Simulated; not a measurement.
Rows from a G0W0 calculation on MgSiN2 (Pna2_1) (G0W0 on LDA, plane waves, PAW; PAW set soft_1; 2×2×2 mesh, 433 empty bands, screening to 108 eV, PAW set soft_1 files), in eV. Spin-orbit coupling is left out.

| row | k | band | start | Σx | Σc at the solution | Vxc |
| --- | --- | --- | --- | --- | --- | --- |
| A | Γ | c1 | 11.761 | -9.365 | -4.054 | -14.372 |
| B | Γ | v1 | 7.194 | -21.186 | 3.286 | -17.250 |
| C | (0.000, -0.500, -0.500) | v1 | 7.634 | -21.492 | 3.252 | -17.648 |
| D | Γ | c2 | 12.935 | -6.565 | -4.222 | -11.758 |
| E | Γ | v2 | 7.142 | -21.840 | 3.325 | -17.922 |
| F | (0.000, -0.500, -0.500) | c1 | 13.483 | -6.889 | -4.299 | -12.190 |

**Question.** Give the quasiparticle energies and the shift of each level.

The quasiparticle equation reads E = start + Σx + Σc(E) − Vxc.

| row | E (eV) | shift (eV) |
| --- | --- | --- |
| A | 12.714 | +0.953 |
| B | 6.544 | −0.650 |
| C | 7.042 | −0.592 |
| D | 13.906 | +0.970 |
| E | 6.550 | −0.592 |
| F | 14.485 | +1.002 |

Limits: not at the basis limit; coarse k mesh.

Measured cost of this study's runs, whether or not they are used above (MgSiN2, 16 atoms), all on 1 × NVIDIA H100 80GB HBM3 (shared by up to 6 runs) with 3 threads of AMD EPYC 7R13 (Zen 3), shared host:

| run | level | k-mesh | cutoff | empty bands | screening cutoff | frequencies | runs | wall time |
| --- | --- | --- | --- | --- | --- | --- | --- | --- |
| SCF and bands | LDA | 4×4×6 | 420 eV | – | – | – | 1 | 18 s |
| G0W0 | LDA | 2×2×2 to 4×2×4 | 420 eV to 1142.9 eV | 153 to 1381 | 54 eV to 234 eV | contour deformation; plasmon pole | 8 | 16 s to 5.1 min each |
| SCF and bands | HSE06 | 4×2×4 | 420 eV | – | – | – | 1 | 45 s |
| SCF and bands | r2SCAN | 4×4×6 | 500 eV | – | – | – | 1 | 10 s |
| G0W0 | HSE06 | 4×2×4 | 420 eV | 931 | 180 eV | contour deformation | 1 | 4.8 min |
| SCF and optical response | LDA | 4×4×6 | 420 eV | – | – | – | 1 | 72 s |
| dielectric response | LDA | 4×4×4 | 420 eV | – | – | – | 1 | 40 s |
| G0W0 (altered settings) | LDA | 2×2×2 | 420 eV | 179 | 2 eV | contour deformation | 1 | 12 s |
| SCF and bands | PBE0 | 4×2×4 | 420 eV | – | – | – | 1 | 55 s |
| G0W0 | PBE0 | 4×2×4 | 420 eV | 931 | 180 eV | contour deformation | 1 | 5.4 min |

[Runs of the session that timed out or met a known fault of the program may be left out.]

[Cells called generated may have been cut or substituted from an entry of the Crystallography Open Database or the Materials Project.]

[Hosts, paths, dates, database ids (printed as entryN), source tags and the programs' standing remarks are cut or masked in the printed files.]
